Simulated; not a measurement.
# BP (F-43m): La_B, q = 0, part 2 of 2

Wanted: the geometry of La_B at charge 0 in BP (F-43m), and the states that it brings. We take a cell of 54 host atoms with 1 B taken out and 1 La put in.

Plane-wave PAW DFT, r2SCAN; relaxation and single points of a defect supercell.

So far. Step 2 (Relaxing the atoms, r2SCAN): Among the atoms that came to bonding distance: P24–P20 2.47 Å (from 3.21); P22–P20 2.46 Å (from 3.21).

**3. Single point on the relaxed structure**

Level of this step: plane-wave PAW DFT, r2SCAN; single point of a neutral defect supercell on the structure relaxed with r2SCAN; PAW set soft_1.

This run also reports how far each state near the gap is spread.

Input file q0.point/input.yaml:

```yaml
crystal:
  checkpoint: "../q0.relax.run"
  host: checkpoint
basis:
  ecutwfc: 500
  xc_grid: 2
hamiltonian:
  xc: r2scan
  pseudopotentials: { kind: paw, paw: { folder: soft_1 } }
kpoints:
  mp_grid: { grid: [2, 2, 2], shift: [0.5, 0.5, 0.5] }
scf:
  occupations: { method: fixed }
  max_iter: 60
output:
  forces: true
  eigenvalues: true
  charged_corrections:
    epsilon: 9.31
    static_epsilon: 9.42
    defect_position: [0.666667, 0.333333, 0.666667]
  eigenstates: { localisation: true }
  populations: true
  band_densities: [{ bands: [v1, v1] }, { bands: [c1, c1] }]
  write_density: true
  write_potential: true
  volumetric_format: npy
  elf: true
checkpoint:
  read: "../q0.relax.run"
  write: "../q0.point.run"
  compress: false
  write_wavefunctions: false
  write_every: 100000
```

On the command line:

```bash
> dft run input.yaml --threads 4 --pin off --max-ram 7536MiB --backend cpu --events-out ev --progress --plain --runs-dir out
```

Numbers of over 12 decimals in the logs are rounded to 6 here.

The log of the run:

```text
[...]
crystal.checkpoint: the structure is that of <dir>, a `relax` run, at its step 12: its result, under r2scan at a charge of 0 e; 54 atoms read, 0 with a starting moment; crystal.structure_sha256 for this input is
La: projections on atomic orbitals take those of the free atom [Kr 4d10] 4f0 5s2 5p6 5d1 6s2, of charge +0.00 (hamiltonian.pseudopotentials.projection_atoms); the dataset's partial waves leave at most 1.9e-5 of an orbital's norm unspanned inside its sphere
[...]
Crystal: 54 atoms, lattice volume = 630.129 Å³
Basis set: ecut = 500 eV, 16049 PW (Γ), exchange–correlation on 144×144×144 points (8 copies of the dense FFT grid, shifted against one another)
Bands: 166, of which v1, the nominal top of the filled ones, is band 112 counted from 1 (111 counted from 0)
Symmetry: 1 space group operations
[...]
k-points: 4 of 8 (time reversal used)
[...]
Stability of the state it starts from, as read at its close in the unpolarized treatment: not read negative (Ritz values of 1 − χ₀K, real part plus size of imaginary part, from 1.0 to 1.7, by its mixing steps under no symmetry)
[...]
SCF iter   1: F=—  HF=-30851.872822 eV  |F-HF|=—  |Δ(HF+E_count)|=         —  Δρ=5.80e-7  dr2=1.49e-9  dr2_τ=5.46e-11  ethr=2.12e-12  ⟨swp⟩=3.0  Hψ=1562  notcnv=0
[...]
SCF iter   2: F=-30851.872822 eV  HF=-30851.872822 eV  |F-HF|=4.62e-10  |Δ(HF+E_count)|=  7.71e-10  Δρ=3.64e-7  dr2=6.02e-10  dr2_τ=2.07e-11  ethr=1.00e-12  ⟨swp⟩=7.8  Hψ=2805  notcnv=0
SCF 1 converged in 2 iterations: F = -30851.872822 eV  dr2 = 6.02e-10
[...]
SCF converged after 2 iterations
Free energy (F): -30851.872822 eV
[...]
Internal energy: -30851.872822 eV  (E = F + TS)
E sigma→0 (E₀):  -30851.872822 eV
Fermi energy:    10.542810 eV
[...]
--- Forces (eV/Å), atoms counted from 1 ---
  atom   1  B     -0.00183455    -0.00064720     0.00096538
  atom   2  P      0.00673630     0.00020069    -0.00470246
  [... 2 atoms left out ...]
  atom   5  B      0.00788435    -0.00320940    -0.00046192
  [... 16 atoms left out ...]
  atom  22  P      0.01911706     0.00584288    -0.00515385
  [... 1 atom left out ...]
  atom  24  P     -0.00510619    -0.01588209    -0.00190652
  [... 3 atoms left out ...]
  atom  28  P      0.00417903    -0.00290149    -0.00526849
  [... 6 atoms left out ...]
  atom  35  B      0.00183886     0.00162498    -0.00567037
  [... 4 atoms left out ...]
  atom  40  P     -0.00775444    -0.00142139    -0.00295515
  [... 4 atoms left out ...]
  atom  45  B     -0.00125932    -0.00283539     0.00365799
  [... 1 atom left out ...]
  atom  47  La     0.00613681     0.00355183     0.00404612
  [... 3 atoms left out ...]
  atom  51  B      0.00361914    -0.00567350     0.00182374
  [... 1 atom left out ...]
  atom  53  B      0.00906086    -0.00353369    -0.00043819
  [... 1 atom left out ...]
  max |Σ_I F_I| component: 5.34e-3 eV/Å
--- Band table (eV) ---
[...]
[... further k-points left out ...]
--- Löwdin populations: 54 sites ---
  site symbol       q [e]
     0      B      3.6412
     1      P      4.2251
  [... 2 atoms left out ...]
     4      B      3.6410
  [... 16 atoms left out ...]
    21      P      4.4667
  [... 1 atom left out ...]
    23      P      4.4761
  [... 3 atoms left out ...]
    27      P      4.5472
  [... 6 atoms left out ...]
    34      B      3.6526
  [... 4 atoms left out ...]
    39      P      4.4991
  [... 4 atoms left out ...]
    44      B      3.6939
  [... 1 atom left out ...]
    46     La     10.8559
  [... 3 atoms left out ...]
    50      B      3.6720
  [... 1 atom left out ...]
    52      B      3.6750
  [... 1 atom left out ...]
  spilling = 0.008977 (of n_electrons = 224.000000)
--- Band densities, each state counted as filled ---
  window                                       electrons  max residual (eV)  cut levels
  bands: [v1, v1]                               2.000000             3.3e-9           0
  bands: [c1, c1]                               2.000000             1.3e-5           0
```

Wall time 45 s (4 threads of Arm Neoverse N1, shared host); peak memory 2.7 GiB.

States next to the filling edge at the first k-point, on the run's own zero (eigenstates.tsv). The participation number counts the atoms that a state is spread over, of 54; bands count from 0.

| spin | band | energy (eV) | occupation | participation | largest share on | share |
| --- | --- | --- | --- | --- | --- | --- |
| both | 106 | 8.656 | 2.00 | 46.0 | P22 | 0.04 |
| both | 107 | 8.968 | 2.00 | 36.6 | P28 | 0.08 |
| both | 108 | 9.176 | 2.00 | 41.1 | P24 | 0.08 |
| both | 109 | 9.692 | 2.00 | 23.8 | P22 | 0.13 |
| both | 110 | 9.865 | 2.00 | 25.7 | P40 | 0.10 |
| both | 111 | 10.043 | 2.00 | 23.1 | P24 | 0.13 |
| both | 112 | 11.352 | 0.00 | 26.5 | La47 | 0.13 |
| both | 113 | 11.550 | 0.00 | 39.1 | La47 | 0.07 |
| both | 114 | 11.599 | 0.00 | 48.1 | P22 | 0.04 |
| both | 115 | 11.808 | 0.00 | 44.3 | La47 | 0.07 |
| both | 116 | 11.851 | 0.00 | 47.0 | La47 | 0.04 |

Under r2SCAN at the first k-point of a 2×2×2 shifted mesh, the highest filled state is spread over 23 of 54 atoms, and the lowest empty one, 1.31 eV above it, is spread over 27 of 54 atoms.

Löwdin populations of the atoms near the centre, and their excess over far atoms of the same element, which can also hold differences between inequivalent host sites (the log counts sites from 0):

| atom | distance from the centre (Å) | electrons | excess |
| --- | --- | --- | --- |
| La47 | 0.74 | 10.856 | - |
| P28 | 2.10 | 4.547 | 0.282 |
| P40 | 2.22 | 4.499 | 0.234 |
| P24 | 2.88 | 4.476 | 0.211 |
| P22 | 2.89 | 4.467 | 0.201 |
| B5 | 3.18 | 3.641 | 0.005 |
| B51 | 3.21 | 3.672 | 0.036 |
| B53 | 3.22 | 3.675 | 0.039 |

Smooth density of the highest filled band in the bc plane at fractional x = 0.667, through the centre, with atoms of B and La within 0.45 Å of it.

Ten steps, logarithmic in the rise over the least value, from '0' (0.000 Å⁻³) to '9' (0.082 Å⁻³), each cell a mean:
```
345555545663222111222123444
224566555666544321222112443
102456544455554321000122232
000134432233443211000134431
001124543222222222210124442
101235666532211234321112443
222345667643212344443101244
344345666643222244455202344
555544677631111222466423566
655554457652111221356544666
433455544543222221134444565
212335544333222322112333454
213444555432223332100112344
322333455543222332111000234
432222456664322343343210024
343214688775432244466421223
444335799964443234567532344
333444789984344223456533454
222345567775333311233324564
212235775343212321111014665
313324788621001231000014676
413443699863100122100002566
642332489985200022100111246
554222357874210001111123333
```
Columns run along b (9.6 Å), rows up along c (9.6 Å). Atoms in or near the plane, at fractional coordinates: B at (0.99, 0.01), B at (0.00, 0.33), B at (0.99, 0.67), B at (0.34, 0.00), B at (0.34, 0.32), La at (0.26, 0.72), B at (0.67, 0.00), B at (0.67, 0.33), B at (0.67, 0.67).

Smooth density of the lowest empty band in the bc plane at fractional x = 0.667, through the centre, with atoms of B and La within 0.45 Å of it.

Ten steps, logarithmic in the rise over the least value, from '0' (0.05 × 1e-2 Å⁻³) to '9' (3.20 × 1e-2 Å⁻³), each cell a mean:
```
687642234556543223456444444
677510234555444333344444554
566422344444344432234455555
555444444443234443234556555
666566654443223443334556545
776678885554322444334556656
887677997666542455444456776
887656998777764355444445676
798556788887887446533344555
687656656777888635543443344
577766654566788634544455334
457776654455566534544455423
456777544554333334543334322
455666556665421345543223223
555555557886532456542122334
455444445787643345420023343
244333345666543333342023432
123444335665443322344223442
223456534565555432334321343
333456643455566533333331134
555455653344555423444332135
666655554344444324554444445
777765444455433334665444565
788764344466543233576544565
```
Columns run along b (9.6 Å), rows up along c (9.6 Å). Atoms in or near the plane, at fractional coordinates: B at (0.99, 0.01), B at (0.00, 0.33), B at (0.99, 0.67), B at (0.34, 0.00), B at (0.34, 0.32), La at (0.26, 0.72), B at (0.67, 0.00), B at (0.67, 0.33), B at (0.67, 0.67).

Electrostatic potential energy in the bc plane at fractional x = 0.667, through the centre, with atoms of B and La within 0.45 Å of it. With pseudopotentials it is smooth inside the atoms' cores, unlike the true potential.

Ten even steps from '_' (-32 eV) to '@' (12 eV), each cell a mean:
```
__::##%%%%##%%##==____==%%########::____++%%########--
****%%@@%%%%%%@@%%**==**##**--==**##++==##%%**--==**##
%%%%%%%%%%%%%%@@@@@@@@%%%%##--..--##%%%%%%%%##--::==##
%%@@%%%%##**##%%@@@@@@@@@@%%**--==**%%@@@@@@%%**====##
@@@@%%##==::::++##@@@@@@@@@@@@######@@@@@@@@@@%%%%##%%
%%@@%%**::__....--##@@@@@@@@@@%%####%%@@@@@@@@@@%%####
==%%%%##--__----..==%%@@@@@@@@%%==..--##@@@@@@@@##--..
__==%%%%**....::__::**@@@@@@@@%%==____::##@@@@@@##::__
__::##%%%%**::____::**%%@@%%%%%%##::__..++%%######**..
==++##%%%%%%##++==++##%%@@##++==**##++==##%%++--==****
%%%%%%%%%%%%%%%%%%%%%%@@@@%%++::==##%%%%%%%%**::::==##
@@@@@@%%####%%@@@@@@@@@@@@@@##++==**%%@@@@@@%%**====##
@@@@@@%%####%%@@@@@@@@@@@@@@@@%%####%%@@@@@@@@%%####%%
%%@@@@@@@@%%%%%%%%%%@@@@@@@@@@%%####%%@@@@@@@@@@%%####
--##@@@@@@@@%%++----##@@@@@@@@%%==..--##@@@@@@@@%%==..
__::##@@@@@@%%++____::##@@@@@@%%==____::##@@%%%%%%==__
__..**%%##**####--____++%%##**####--__..++%%##**####::
++==##%%**----**##++--**##**----**##++++##%%++----**##
%%%%%%%%##--..--##%%%%%%%%##--..--##%%%%@@%%**--..==##
@@@@@@@@%%**----**%%@@@@@@%%**====##%%@@@@@@%%**==++##
@@@@@@@@@@%%######@@@@@@@@@@@@%%##%%@@@@@@@@@@@@%%##%%
%%@@@@@@@@@@%%####%%@@@@@@@@@@%%####%%@@@@@@@@@@%%****
::##%%%%%%%%%%++::::**@@@@@@@@%%==..--##@@@@@@@@##::__
__::##%%####%%++____..##@@@@@@%%==____::##@@@@@@%%--__
```
Columns run along b (9.6 Å; values clipped at the 3rd and 97th percentile), rows up along c (9.6 Å). Atoms in or near the plane, at fractional coordinates: B at (0.99, 0.01), B at (0.00, 0.33), B at (0.99, 0.67), B at (0.34, 0.00), B at (0.34, 0.32), La at (0.26, 0.72), B at (0.67, 0.00), B at (0.67, 0.33), B at (0.67, 0.67).

From the caveats of place-levels on the r2SCAN run of this state at a 2×2×2 shifted mesh, each cut to its opening words:

- charge 0: its alignment with the host at atomic sites is doubtful: the mean over the far sites moves by +0.0668 eV from their farther parts to their nearer, more than [...]

**4. Outcome**

```yaml
charge: 0
total_moment: none, the run has no spin polarisation
energy_gained_in_the_first_finished_relaxation_of_this_state_as_set_up: 23.45 eV, from the randomly displaced start
largest_displacement_from_the_ideal_sites: 0.93 Å
neighbours_of_la47: P 2.56, P 2.57, P 2.60, P 2.71, B 2.73, B 2.74 Å
move_of_la47_off_its_site: 0.74 Å
highest_filled_state_at_the_first_k_point: spread over 23 of 54 atoms
lowest_empty_state_at_the_first_k_point: 1.31 eV above it, spread over 27 of 54 atoms
```

**Reading.** At charge 0 the cell relaxes by 23.45 eV from its start (a figure that depends in part on that start) in its first finished relaxation; after the last one (r2SCAN) atoms stand up to 0.93 Å from the ideal sites; at the first k-point the highest filled state is spread over 23 of 54 atoms and the lowest empty one lies 1.31 eV above it. place-levels (r2SCAN) holds charge 0 at 0 μB (lowest) and 2 μB (1.01 eV over the lowest), and puts (+1/0) at 0.41 eV and (0/−1) at 1.46 eV (with band filling) above the valence top, with a gap of 1.41 eV. The energy fell by 23.454 eV from the randomly displaced start; against the sites as typed, P22 ends farthest off, by 0.93 Å, once the mean shift is taken out. La47 ends 0.74 Å from where it was put, so the defect's name tells the start alone. Keep in mind: r2SCAN makes the gap too small and tends to spread out bound carriers; spin–orbit coupling, which can matter with heavy atoms, is left out.

[Logs are printed without paths, hosts, clocks, repeated set-up lines and the standing remarks that a program may print on its own settings, such as how far it seeks lower states.]

[Hosts, paths, dates, database ids (printed as entryN), source tags and the programs' standing remarks are cut or masked in the printed files.]

[A defect's name tells the site on which it was built; relaxed atoms can leave that site.]

[For some hosts the program warned that the k-mesh of the response run may be too coarse for force constants and the static dielectric constant; such warnings are not shown here.]
